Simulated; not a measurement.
# Tuning the hybrid under G0W0: K2RbCoF6 (Fm-3m), part 2 of 2

How do the start's gap and the G0W0 gap of K2RbCoF6 (Fm-3m) follow the exact-exchange fraction?

G0W0 on a series of starts, plane waves, PAW. Known limits of the many-body steps: not at the basis limit; no spin polarisation; d states lean on the start; no spin-orbit coupling; coarse k mesh.

So far. Step 5 (Start PBE with 35 % screened exact exchange): Against the run with 2×2×2 mesh, 748 empty bands, screening to 150 eV, PAW set soft_1 files on PBE with 30 % screened exact exchange, the gap moves by +0.44 eV, while the start moved by +0.79 eV.

In doubt: one-shot GW on d or f shells is unsure, so the values of those runs are not to be relied on.

## 6. Start PBE with 40 % screened exact exchange

This step: G0W0 on PBE with a share 0.4 of screened exact exchange (omega 0.2078 1/A), plane waves, PAW; PAW set soft_1.

File input.yaml:

```yaml
crystal:
  lattice:
    - [0.0, 4.4773684629, 4.4773684629]
    - [4.4773684629, 0.0, 4.4773684629]
    - [4.4773684629, 4.4773684629, 0.0]
  atoms:
    - { symbol: K, position: [0.75, 0.75, 0.75] }
    - { symbol: K, position: [0.25, 0.25, 0.25] }
    - { symbol: Rb, position: [0.5, 0.5, 0.5] }
    - { symbol: Co, position: [0.0, 0.0, 0.0] }
    - { symbol: F, position: [0.791258, 0.208742, 0.208742] }
    - { symbol: F, position: [0.208742, 0.208742, 0.791258] }
    - { symbol: F, position: [0.208742, 0.791258, 0.791258] }
    - { symbol: F, position: [0.208742, 0.791258, 0.208742] }
    - { symbol: F, position: [0.791258, 0.208742, 0.791258] }
    - { symbol: F, position: [0.791258, 0.791258, 0.208742] }
kpoints:
  mp_grid: { grid: [2, 2, 2] }
hamiltonian:
  xc:
    exchange: pbe
    correlation: pbe
    exx: { coeff: 0.4, omega: 0.2078 }
  pseudopotentials: { kind: paw, paw: { folder: soft_1 } }
scf:
  occupations: { method: fixed }
gw:
  n_empty_bands: 748
  ecut_chi: 150.0
  qp_bands: [v3, c3]
  qp_kpoints: band_edges
  screening: { model: contour_deformation }
```

Run with:

```console
> dft run input.yaml --threads 2 --pin off --max-ram 92160MiB --backend cuda --events-out ev --progress --plain --runs-dir out --devices 1 --max-vram 13GiB
```

Numbers of over 12 decimals in the logs are rounded to 6 here.

The log of the run:

```text
exact exchange: scf.exx.singularity resolves to wigner_seitz, which cuts the screened interaction at the faces of the exchange supercell's Wigner-Seitz cell, so that each pair interacts once, at the shortest of its separations (the periodic images that this leaves out come, for a point-like exchange hole, to about 0.001 eV on a filled level). The cut falls within the interaction's reach, and what an exchange supercel [...]
GPUs: using 1 of 1 available (devices: 1).
[...]
1    41     -0.8741   -39.7793     5.9756   -34.2184  0.8011    -0.4608    -0.4593  root
     1    42     -0.8441   -39.7991     5.9727   -34.2364  0.8013    -0.4356    -0.4341  root
[...]
2    43     -0.7908   -39.8199     5.9643   -34.2612  0.8017    -0.3866    -0.3852  root
     2    44      6.9705   -21.4511    -5.8991   -28.7678  0.8029     8.4055     8.3879  root
     2    45      7.0565   -22.1031    -5.9647   -29.5196  0.7990     8.5272     8.5083  root
     2    46     10.3183    -5.1483    -2.5739    -8.6557  0.9083    11.2551    11.2518  root
[key lines of the parts left out:]
Free energy (F): -16330.690151 eV
Fermi energy:    -0.790789 eV
```

Run time: 46 s. Hardware: 1 × NVIDIA H100 80GB HBM3 (shared by 6 runs) with 2 threads of AMD EPYC 7R13 (Zen 3), shared host; peak memory 1.7 GiB.

Numbers from this step:

```yaml
bands_summed: 791
rpa_eps_infinity_on_this_mesh_eigenvalues: 1.769, 1.769, 1.769
plane_waves_in_the_screening_matrix: 725
g0w0_gap_on_the_mesh: 8.773 eV
k_of_the_valence_top: 0, -0.5, -0.5
k_of_the_conduction_bottom: 0, -0.5, -0.5
starting_gap_on_the_mesh: 7.761 eV
least_direct_g0w0_gap_on_the_computed_points: 8.773 eV
```

Against the run with 2×2×2 mesh, 748 empty bands, screening to 150 eV, PAW set soft_1 files on PBE with 35 % screened exact exchange, the gap moves by +0.43 eV, while the start moved by +0.79 eV.

## 7. Start PBE with 75 % screened exact exchange

This step: G0W0 on PBE with a share 0.75 of screened exact exchange (omega 0.2078 1/A), plane waves, PAW; PAW set soft_1.

Edit input.yaml of step 6 so:

```diff
@@ -22,3 +22,3 @@
     correlation: pbe
-    exx: { coeff: 0.4, omega: 0.2078 }
+    exx: { coeff: 0.75, omega: 0.2078 }
   pseudopotentials: { kind: paw, paw: { folder: soft_1 } }
```

The log of the run:

```text
[...]
GPUs: using 1 of 1 available (devices: 1).
[...]
GPU FFT provider: cuFFT
GPU libraries: cuBLAS 13.8.2, cuFFT 12.4.0, cuSOLVER 12.3.4
Crystal: 10 atoms, lattice volume = 179.514 Å³
Basis set: ecut = 420 eV, 3479 PW (Γ)
Bands: 53, of which v1, the nominal top of the filled ones, is band 43 counted from 1 (42 counted from 0)
Symmetry: 48 space group operations
[...]
k-points: 3 of 8
[...]
1    41     -3.8598   -31.8600     3.7781   -29.5282  0.8670    -2.4216    -2.4135  root
     1    42     -3.8554   -31.8149     3.7534   -29.4947  0.8674    -2.4302    -2.4223  root
[...]
2    43     -3.7981   -31.9812     3.7856   -29.6534  0.8669    -2.3485    -2.3403  root
     2    44      8.9196   -19.4136    -5.2679   -24.6428  0.8546     8.8810     8.8810  root
     2    45      9.0536   -20.5712    -5.4178   -25.9464  0.8489     9.0111     9.0110  root
     2    46     10.9807    -4.6004    -2.2661    -7.4832  0.9326    11.5981    11.5972  root
[key lines of the parts left out:]
Free energy (F): -16335.816932 eV
Fermi energy:    -3.792904 eV
```

Elapsed: 49 s, on 1 × NVIDIA H100 80GB HBM3 (shared by 6 runs) with 2 threads; peak memory 1.6 GiB; 55 s of CPU time.

Numbers from this step:

```
bands summed                                 : 791
RPA ε∞ on this mesh (eigenvalues)            : 1.585, 1.585, 1.585
plane waves in the screening matrix          : 725
G0W0 gap on the mesh                         : 11.21 eV
k of the valence top                         : 0, 0, 0
k of the conduction bottom                   : 0, -0.5, -0.5
starting gap on the mesh                     : 12.62 eV
least direct G0W0 gap on the computed points : 11.22 eV
```

Against the run with 2×2×2 mesh, 748 empty bands, screening to 150 eV, PAW set soft_1 files on PBE with 40 % screened exact exchange, the gap moves by +2.44 eV, while the start moved by +4.86 eV.

## 8. The series

All with 2×2×2 mesh, 748 empty bands, screening to 150 eV, PAW set soft_1 files. The hybrids mix exact exchange into PBE, at short range alone; the row at zero is PBE. Times are wall times on 1 × NVIDIA H100 80GB HBM3 (shared by 6 runs) with 2 threads of AMD EPYC 7R13 (Zen 3), shared host, good to a factor of about two.

```csv
exact-exchange fraction,starting gap (eV),G0W0 gap (eV),shift (eV),mean RPA ε∞,time
0,1.57,5.02,+3.45,2.18,10 s
0.1,3.07,6.04,+2.98,2.04,39 s
0.3,6.19,7.91,+1.72,1.84,44 s
0.35,6.97,8.35,+1.37,1.81,44 s
0.4,7.76,8.77,+1.01,1.77,46 s
0.75,12.62,11.21,−1.40,1.58,49 s
```

How the two edges are built up, in eV (the quasiparticle level is the starting level plus Σx plus Σc less Vxc):

```csv
run,edge,start,Σx,Σc,Vxc,Z,QP
PBE,valence top,3.88,-42.26,8.12,-33.04,0.70,2.79
PBE,conduction bottom,5.44,-23.34,-6.24,-31.94,0.73,7.80
PBE with 75 % screened exact exchange,valence top,-3.79,-32.00,3.79,-29.67,0.87,-2.33
PBE with 75 % screened exact exchange,conduction bottom,8.92,-19.41,-5.27,-24.64,0.85,8.88
```

For a hybrid start, Vxc holds its share of exact exchange. Where G0W0 reorders the edges (PBE with 75 % screened exact exchange), the two states listed lie further apart at the start than the starting gap.

## 9. What came out

| Item | Value |
| --- | --- |
| PBE | start 1.57 eV, G0W0 5.02 eV |
| PBE with 10 % screened exact exchange | start 3.07 eV, G0W0 6.04 eV |
| PBE with 30 % screened exact exchange | start 6.19 eV, G0W0 7.91 eV |
| PBE with 35 % screened exact exchange | start 6.97 eV, G0W0 8.35 eV |
| PBE with 40 % screened exact exchange | start 7.76 eV, G0W0 8.77 eV |
| PBE with 75 % screened exact exchange | start 12.62 eV, G0W0 11.21 eV |
| known limits | not at the basis limit; no spin polarisation; d states lean on the start; no spin-orbit coupling; coarse k mesh |

In words: From 0 to 0.75 the starting gap changes by +11.05 eV and the G0W0 gap by +6.20 eV, while the mean ε∞ goes from 2.18 to 1.58. Bands and cutoff are finite, so the gap is not at the basis limit. The miss can reach some tenths of an eV and take either sign; the mesh is an error of its own. The 2×2×2 mesh is coarse for this cell (its supercell is 13 Å along the shortest edge). The RPA ε∞ on it, from the PBE start, is 2.18; such meshes misread the long-range screening, most where the gap is narrow. The runs have no spin polarisation. For a closed low-spin shell that is the natural state; where a d or f shell is open it is a constraint, and the gap is then not the crystal's own. With d states at the gap, one-shot GW leans hard on its start. The many-body steps are scalar-relativistic: spin-orbit coupling is not in them.

[Paths, hosts, dates, memory and timing lines, banners, echoed tables and standing remarks are left out of the program output.]

[Logs are printed without paths, hosts, clocks, repeated set-up lines and the standing remarks that a program may print on its own settings, such as how far it seeks lower states.]

[Runs of the session that timed out or met a known fault of the program may be left out.]

[Cells called generated may have been cut or substituted from an entry of the Crystallography Open Database or the Materials Project.]

[Hosts, paths, dates, database ids (printed as entryN), source tags and the programs' standing remarks are cut or masked in the printed files.]
